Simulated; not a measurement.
# GdSi2Rh2: parallel and opposed starts

A self-consistent run ends on one state, which hangs on the start. Several orders of GdSi2Rh2 are therefore started and their energies compared.

Main program and level: unnamed code; PBEsol with U = 6 eV on Gd f; plane-wave spin-polarised DFT, collinear, default PAW files, self-consistent single point.

## Step 1: The structure

The structure is tetragonal, space group I4/mmm (No. 139). Conventional cell: a = 4.054 Å, b = 4.054 Å, c = 10.013 Å, α = 90.00°, β = 90.00°, γ = 90.00°. Nearest to Gd lie 10 Si at 3.12 to 3.77 Å and 8 Rh at 3.22 Å. Si has 4 Rh at 2.39 Å and 1 Si at 2.47 Å and 5 Gd at 3.12 to 3.77 Å nearest. Nearest to Rh lie 4 Si at 2.39 Å and 4 Rh at 2.87 Å and 4 Gd at 3.22 Å. Farther neighbours are not listed.

## Step 2: Start 1: ferro +

The first start has every moment pointing the same way.

input.yaml

```yaml
crystal:
  lattice:
    - [-2.02712119, 2.02712119, 5.00636848]
    - [2.02712119, -2.02712119, 5.00636848]
    - [2.02712119, 2.02712119, -5.00636848]
  atoms:
    - { symbol: Gd, position: [0.0, 0.0, 0.0], spin: 7.0 }
    - { symbol: Si, position: [0.62313372, 0.62313372, 0.0] }
    - { symbol: Si, position: [0.37686628, 0.37686628, 0.0] }
    - { symbol: Rh, position: [0.75, 0.25, 0.5] }
    - { symbol: Rh, position: [0.25, 0.75, 0.5] }
magnetization:
  spin_polarized: true
kpoints:
  mp_grid: { grid: [12, 12, 12] }
hamiltonian:
  xc: pbesol
  hubbard: { sites: [{ species: Gd, l: f, u_eff: 6.0 }] }
scf:
  occupations: { method: fermi_dirac, width: 0.1 }
  lower_state_search: "off"
checkpoint:
  write: ground.run
  compress: false
  write_wavefunctions: false
  write_every: 100000
```

On the command line:

```console
dft run input.yaml --threads 4 --pin off --max-ram 8192MiB --backend cpu --events-out ev --progress --plain --runs-dir out
```

Numbers of over 12 decimals in the logs are rounded to 6 here.

Output:

```text
basis.fft_grid_basis auto: the FFT boxes are laid along the combinations [[1, 0, 1], [0, 1, 1], [0, 0, 1]] of the cell's own vectors, 4.054, 4.054 and 5.769 Å long. The dense box has 30×30×40 points. Along the cell's own vectors, as sized, it would have 40×40×40, 1.78 times as many. Of the 16 symmetry operations that the crystal satisfies within crystal.symmetry.tolerance (time reversal apart; of a slab, those that k [...]
Gd: projections on atomic orbitals take those of the free atom [Kr 4d10] 4f7 5s2 5p6 5d1 6s2, of charge +0.00 (hamiltonian.pseudopotentials.projection_atoms); the dataset's partial waves leave at most 2.5e-4 of an orbital's norm unspanned inside its sphere
Si: projections on atomic orbitals take those of the free atom [Ne] 3s2 3p2, of charge +0.00 (hamiltonian.pseudopotentials.projection_atoms); the dataset's partial waves leave at most 6.1e-8 of an orbital's norm unspanned inside its sphere
Rh: projections on atomic orbitals take those of the free atom [Ar 3d10] 4s2 4p6 4d8 5s1, of charge +0.00 (hamiltonian.pseudopotentials.projection_atoms); the dataset's partial waves leave at most 8.9e-6 of an orbital's norm unspanned inside its sphere
Engine: dft, aarch64-unknown-linux-gnu
Pseudopotentials: kind: paw
Pseudopotential: Gd, paw, valence charge 18, recommended cutoff 420 eV (normal), Gd.paw
Pseudopotential: Si, paw, valence charge 4, recommended cutoff 420 eV (normal), Si.paw
Pseudopotential: Rh, paw, valence charge 17, recommended cutoff 420 eV (normal), Rh.paw
Functional definition: PBEsol
  exchange = pbesol_x
  correlation = pbesol_c
Crystal: 5 atoms, lattice volume = 82.289 Å³
Basis set: ecut = 420 eV, 1629 PW (Γ), FFT grids on a1+a3, a2+a3, a3
Bands: 41, of which v1, the nominal top of the filled ones, is band 30 counted from 1 (29 counted from 0)
Symmetry: 16 space group operations
Space group: I4/mmm (ITA 139), of the structure as read, at distance tolerance 4.3e-5 Å
Magnetic group: BNS 139.531 (UNI 1191), of the structure as read, at distance tolerance 4.3e-5 Å
k-points: 163 of 1728
Non-local potential: Gd, projectors of the file, l = 0: 3, l = 1: 2, l = 2: 2, l = 3: 3
Non-local potential: Si, projectors of the file, l = 0: 2, l = 1: 2, l = 2: 2
Non-local potential: Rh, projectors of the file, l = 0: 3, l = 1: 2, l = 2: 2, l = 3: 1
PAW form: soft (Blöchl's): semilocal exchange-correlation on the pseudo side does not see the compensation charge
PAW frozen core: Gd, regenerated for the run's functional, and the local potential with it (the file was generated under x = pbe(κ = 0.804, μ = 0.219515), c = pbe(β = 0.066725))
PAW frozen core: Si, regenerated for the run's functional, and the local potential with it (the file was generated under x = pbe(κ = 0.804, μ = 0.219515), c = pbe(β = 0.066725))
PAW frozen core: Rh, regenerated for the run's functional, and the local potential with it (the file was generated under x = pbe(κ = 0.804, μ = 0.219515), c = pbe(β = 0.066725))
PAW one-centre angular grid: Gd, 590 points (default); XC on 64 Gauss nodes
PAW one-centre angular grid: Si, 110 points (default); XC on 64 Gauss nodes
PAW one-centre angular grid: Rh, 590 points (default); XC on 64 Gauss nodes
Initial density: superposition of atomic densities (chi_scale 0.1, normalization cell, long waves kept (reshape's long-wave potential 0.00 eV rms))
Starting moments: Σ|m| = 7 μB on 1 of 5 sites
Initial wavefunctions: pseudopotential atomic-orbital guess
Functional: x = pbesol(κ = 0.804, μ = 0.123457), c = pbesol(β = 0.046)
SCF iter   1: F=—  HF=-23157.434091 eV  |F-HF|=—  |Δ(HF+E_count)|=         —  Δρ=2.00e-1 (↑1.81e-1 ↓2.00e-1)  dr2=4.51e1  dr2_m=2.11e1  M=7.521 μB ∫|m|=7.705 μB  β_m=1.00  ethr=3.10e-3  ⟨swp⟩=6.2  Hψ=51524  notcnv=0
preconditioner: auto → Kerker (q_TF=auto, 2.588 Å⁻¹)  [metal: Δε(μ)=0.001 eV  Ē_g=9.500 eV  σ=0.100 eV  W_gap=0.00  n_scr=32 (ndim 8)  ℏωp=26.5 eV  f_vac=0.000  D(μ)=3.09/eV (n_scr^D=32)]
spin=Collinear: Kerker preconditioning applied to the charge; magnetization (m = ρ↑ − ρ↓) channel mixes plain (no charge-response kernel on spin).
SCF iter   2: F=—  HF=-23148.175441 eV  |F-HF|=—  |Δ(HF+E_count)|=    9.26e0  Δρ=3.88e-2 (↑2.99e-2 ↓3.88e-2)  dr2=4.27e0  dr2_m=1.45e-1  M=7.252 μB ∫|m|=7.399 μB  β_m=0.30  ethr=3.10e-3  ⟨swp⟩=3.1  Hψ=30598  notcnv=0  defer=103
SCF iter   3: F=—  HF=-23151.057425 eV  |F-HF|=—  |Δ(HF+E_count)|=    2.88e0  Δρ=1.76e-2 (↑1.23e-2 ↓1.76e-2)  dr2=2.23e-1  dr2_m=7.43e-2  M=7.254 μB ∫|m|=7.351 μB  β_m=0.30  ethr=3.10e-3  ⟨swp⟩=2.1  Hψ=25548  notcnv=0  defer=197
SCF iter   4: F=—  HF=-23152.715049 eV  |F-HF|=—  |Δ(HF+E_count)|=    1.66e0  Δρ=1.03e-2 (↑7.80e-3 ↓1.03e-2)  dr2=7.32e-2  dr2_m=3.67e-2  M=7.247 μB ∫|m|=7.331 μB  β_m=0.30  ethr=3.72e-4  ⟨swp⟩=2.2  Hψ=23374  notcnv=0  defer=207
SCF iter   5: F=—  HF=-23153.456250 eV  |F-HF|=—  |Δ(HF+E_count)|=   7.41e-1  Δρ=5.87e-3 (↑5.87e-3 ↓5.81e-3)  dr2=6.13e-3  dr2_m=2.36e-2  M=7.239 μB ∫|m|=7.318 μB  β_m=0.30  ethr=1.22e-4  ⟨swp⟩=2.1  Hψ=26210  notcnv=0  defer=207
SCF iter   6: F=—  HF=-23153.793053 eV  |F-HF|=—  |Δ(HF+E_count)|=   3.37e-1  Δρ=4.59e-3 (↑4.59e-3 ↓3.32e-3)  dr2=1.32e-3  dr2_m=1.15e-2  M=7.234 μB ∫|m|=7.308 μB  β_m=0.30  ethr=1.02e-5  ⟨swp⟩=2.0  Hψ=24871  notcnv=0  defer=208
Mixer restart at iter 6: flushing history
spin-set hold released at iteration 6 (site moments contracting): the magnetisation degrees of freedom join the quasi-Newton model from the next iteration; the mixer history was flushed
SCF iter   7: F=—  HF=-23153.959195 eV  |F-HF|=—  |Δ(HF+E_count)|=   1.66e-1  Δρ=3.13e-3 (↑3.13e-3 ↓2.09e-3)  dr2=8.95e-4  dr2_m=4.93e-3  M=7.228 μB ∫|m|=7.300 μB  β_m=0.65  ethr=2.20e-6  ⟨swp⟩=2.0  Hψ=23179  notcnv=0  defer=208
SCF iter   8: F=—  HF=-23154.123329 eV  |F-HF|=—  |Δ(HF+E_count)|=   1.64e-1  Δρ=6.38e-4 (↑6.38e-4 ↓3.87e-4)  dr2=3.73e-4  dr2_m=1.55e-4  M=7.214 μB ∫|m|=7.277 μB  β_m=0.66  ethr=1.49e-6  ⟨swp⟩=2.4  Hψ=25811  notcnv=0  defer=208
SCF iter   9: F=—  HF=-23154.123298 eV  |F-HF|=—  |Δ(HF+E_count)|=   3.08e-5  Δρ=2.32e-4 (↑1.66e-4 ↓2.32e-4)  dr2=1.11e-4  dr2_m=1.43e-5  M=7.213 μB ∫|m|=7.275 μB  β_m=0.66  ethr=6.22e-7  ⟨swp⟩=2.0  Hψ=21469  notcnv=0  defer=208
SCF iter  10: F=—  HF=-23154.123294 eV  |F-HF|=—  |Δ(HF+E_count)|=   4.84e-6  Δρ=8.71e-5 (↑8.71e-5 ↓7.30e-5)  dr2=1.52e-5  dr2_m=3.31e-6  M=7.213 μB ∫|m|=7.275 μB  β_m=0.83  ethr=1.84e-7  ⟨swp⟩=2.3  Hψ=19968  notcnv=0  defer=208
SCF iter  11: F=—  HF=-23154.123293 eV  |F-HF|=—  |Δ(HF+E_count)|=   1.79e-7  Δρ=3.89e-5 (↑3.89e-5 ↓3.17e-5)  dr2=4.25e-6  dr2_m=5.09e-7  M=7.213 μB ∫|m|=7.274 μB  β_m=0.85  ethr=2.53e-8  ⟨swp⟩=2.2  Hψ=18737  notcnv=0  defer=210
SCF iter  12: F=—  HF=-23154.123293 eV  |F-HF|=—  |Δ(HF+E_count)|=   5.09e-7  Δρ=1.40e-5 (↑1.40e-5 ↓1.21e-5)  dr2=6.97e-7  dr2_m=7.10e-9  M=7.213 μB ∫|m|=7.274 μB  β_m=0.78  ethr=7.08e-9  ⟨swp⟩=2.0  Hψ=20078  notcnv=0  defer=210
iter 13 met the thresholds in force, and the SCF goes on: an eigenvalue changes by 0.71 meV, over its tolerance of 0.50 meV (output.eigenvalues, Limitations)
SCF iter  13: F=-23154.123293 eV  HF=-23154.123293 eV  |F-HF|=5.05e-8  |Δ(HF+E_count)|=   2.89e-7  Δρ=3.62e-6 (↑3.03e-6 ↓3.62e-6)  dr2=6.82e-8  dr2_m=5.29e-10  M=7.213 μB ∫|m|=7.274 μB  β_m=0.89  ethr=1.67e-10  ⟨swp⟩=1.9  Hψ=36079  notcnv=0
SCF iter  14: F=-23154.123293 eV  HF=-23154.123293 eV  |F-HF|=1.74e-9  |Δ(HF+E_count)|=   1.77e-8  Δρ=5.12e-7 (↑5.12e-7 ↓5.02e-7)  dr2=2.36e-9  dr2_m=1.29e-11  M=7.213 μB ∫|m|=7.274 μB  ethr=1.14e-10  ⟨swp⟩=1.2  Hψ=33963  notcnv=0
SCF 1 converged in 14 iterations: F = -23154.123293 eV  dr2 = 2.36e-9
  greatest PAW one-centre occupation: 1.000 electrons in one spin orbital (limit 2), on the Rh atom at site 4 (counted from 0), in its partial waves of l = 0
SCF converged after 14 iterations
an eigenvalue changed by more than its tolerance at an iteration that met the thresholds in force, so the SCF went on 1 time: the last check found none over its tolerance
Magnetization: 7.2126 μB (33.6063 up, 26.3937 down)
Absolute magnetization: 7.2735 μB (∫|ρ↑−ρ↓|, with the PAW one-centre terms)
Spin contamination: 0.0564 ħ² per cell (⟨S²⟩ above its minimum at these occupations)
Per-site moments (μB) at R_I (Å): [(7.086214, 1.287271), (-0.00532463, 0.986800), (-0.00532463, 0.986800), (0.00249733, 0.986800), (0.00249733, 0.986800)]
Free energy (F): -23154.123293 eV
Harris-Foulkes:  -23154.123293 eV  (|F-HF|=1.74e-9)
Internal energy: -23154.050953 eV  (E = F + TS)
E sigma→0 (E₀):  -23154.087123 eV
Entropy (-TS):   -0.072339 eV (-14.468 meV/atom)
Fermi energy:    16.005216 eV
--- Per-component energies (eV) ---
  E_band       = -298.643347
  E_kinetic    = 1643.028231
  E_local      = -6489.235806  (includes V_loc(G=0)·N_el)
  E_nonlocal   = 1049.963230
  E_hartree    = 2540.661198
  E_xc         = -788.703337
  E_vxc        = -910.476080  (∫ρ·V_xc dr)
  E_hubbard    = 0.082781  (on-site DFT+U / exact-exchange correction)
  E_vhub       = -20.892071  (the Hubbard potential's part of the band-sum identity)
  E_paw        = -14390.862059  (= ΣΔE_a)
  E_vpaw       = -652.355136  (= ΣTr[D̂ρ^β])
  E_aug_tail   = 0.001728  (compensation charges beyond the density's cutoff)
  E_ewald      = -6720.263611
  E_core_change = 1.276692  (= ΣΔE_core)
  E_smearing   = -0.072339  (= −TS)
  E_closure    = 0.000000  (closes the sum)
  Σ components = -23154.123293   (vs F -23154.123293, Δ=0.00e0)
Occupation matrices written to <dir>
```

The job ended after 27 s (4 threads of Arm Neoverse V2, shared host; peak memory 1.1 GiB; 94 s of CPU time).

Site moment by atom:

| atom | site moment (μB) |
| --- | --- |
| Gd1 | 7.09 |
| Si2 | -0.01 |
| Si3 | -0.01 |
| Rh4 | 0.00 |
| Rh5 | 0.00 |

The run ends ferromagnetic, with moments up to 7.09 μB.

## Step 3: Start 2: antiferro q=(1/2,1/2,1/2) +−

Wavevectors q are in fractions of the reciprocal vectors of the first cell as typed.

Opposed moments come next; the k mesh has the same density, so that energies compare.

The cell is doubled to 10 atoms to hold this order.

input.yaml, the sections that differ from step 2:

```yaml
crystal:
  lattice:
    - [-4.05424238, 4.05424238, 10.01273696]
    - [0.0, 0.0, 10.01273696]
    - [0.0, 4.05424238, 0.0]
  atoms:
    - { symbol: Gd, position: [0.0, 0.0, 0.0], spin: 7.0 }
    - { symbol: Gd, position: [0.5, 0.0, 0.0], spin: -7.0 }
    - { symbol: Si, position: [0.0, 0.62313372, 0.0] }
    - { symbol: Si, position: [0.5, 0.62313372, 0.0] }
    - { symbol: Si, position: [0.0, 0.37686628, 0.0] }
    - { symbol: Si, position: [0.5, 0.37686628, 0.0] }
    - { symbol: Rh, position: [0.0, 0.25, 0.5] }
    - { symbol: Rh, position: [0.5, 0.25, 0.5] }
    - { symbol: Rh, position: [0.5, 0.75, 0.5] }
    - { symbol: Rh, position: [0.0, 0.75, 0.5] }
kpoints:
  mp_grid: { grid: [6, 12, 12] }
# magnetization, hamiltonian, scf, checkpoint: as in step 2
```

Output:

```text
[...]
Crystal: 10 atoms, lattice volume = 164.578 Å³
Basis set: ecut = 420 eV, 3249 PW (Γ), FFT grids on a1−a2−a3, a2, a3
Bands: 81, of which v1, the nominal top of the filled ones, is band 60 counted from 1 (59 counted from 0)
Symmetry: 16 space group operations
[...]
k-points: 100 of 864
[...]
Starting moments: Σ|m| = 14 μB on 2 of 10 sites
Starting magnetic order: antiferromagnet; a translation exchanges its spin sublattices: spin-degenerate at every k-point
[...]
SCF iter   1: F=—  HF=-46314.973893 eV  |F-HF|=—  |Δ(HF+E_count)|=         —  Δρ=1.91e-1 (↑1.91e-1 ↓1.91e-1)  dr2=9.11e1  dr2_m=4.20e1  M=0.000 μB ∫|m|=15.858 μB  β_m=1.00  ethr=3.10e-3  ⟨swp⟩=6.3  Hψ=31590  notcnv=0  defer=31
[...]
SCF iter  14: F=-46308.265378 eV  HF=-46308.265378 eV  |F-HF|=5.44e-9  |Δ(HF+E_count)|=   3.54e-8  Δρ=5.76e-7 (↑5.76e-7 ↓5.76e-7)  dr2=6.78e-9  dr2_m=2.50e-11  M=0.000 μB ∫|m|=14.796 μB  ethr=8.33e-11  ⟨swp⟩=2.7  Hψ=14970  notcnv=0
SCF 1 converged in 14 iterations: F = -46308.265378 eV  dr2 = 6.78e-9
[...]
SCF converged after 14 iterations
Magnetization: 0.0000 μB (60.0000 up, 60.0000 down)
Absolute magnetization: 14.7967 μB (∫|ρ↑−ρ↓|, with the PAW one-centre terms)
[...]
Per-site moments (μB) at R_I (Å): [(7.108461, 1.287271), (-7.108461, 1.287271), (0.00211273, 0.986800), (-0.00211273, 0.986800), (0.00211273, 0.986800), (-0.00211273, 0.986800), (-1.4207177745177973e-16, 0.986800), (4.145252188920458e-17, 0.986800), (-2.864432493553549e-17, 0.986800), (-1.9573639685802318e-16, 0.986800)]
Free energy (F): -46308.265378 eV
[...]
Internal energy: -46308.128369 eV  (E = F + TS)
E sigma→0 (E₀):  -46308.196874 eV
Entropy (-TS):   -0.137010 eV (-13.701 meV/atom)
Fermi energy:    15.999778 eV
[...]
Occupation matrices written to <dir>
```

The job ended after 31 s (4 threads; peak memory 2.2 GiB).

Site moment by atom:

| atom | site moment (μB) |
| --- | --- |
| Gd1 | 7.11 |
| Gd2 | -7.11 |
| Si3 | 0.00 |
| Si4 | 0.00 |
| Si5 | 0.00 |
| Si6 | 0.00 |
| Rh7 | 0.00 |
| Rh8 | 0.00 |
| Rh9 | 0.00 |
| Rh10 | 0.00 |

The run ends antiferromagnetic, with moments up to 7.11 μB, 1.88 meV an atom below the first run in free energy.

[end of part 1 of 2]

[Logs and program files are shortened in this print: banners, set-up blocks, solver, clock and traceback lines can be left out without a mark of their own.]

[Logs are printed without paths, hosts, clocks, repeated set-up lines and the standing remarks that a program may print on its own settings, such as how far it seeks lower states.]

[Hosts, paths, dates, database ids (printed as entryN), source tags and the programs' standing remarks are cut or masked in the printed files.]

[Where a cell is said to come from a database of computed structures, the database is the Materials Project.]
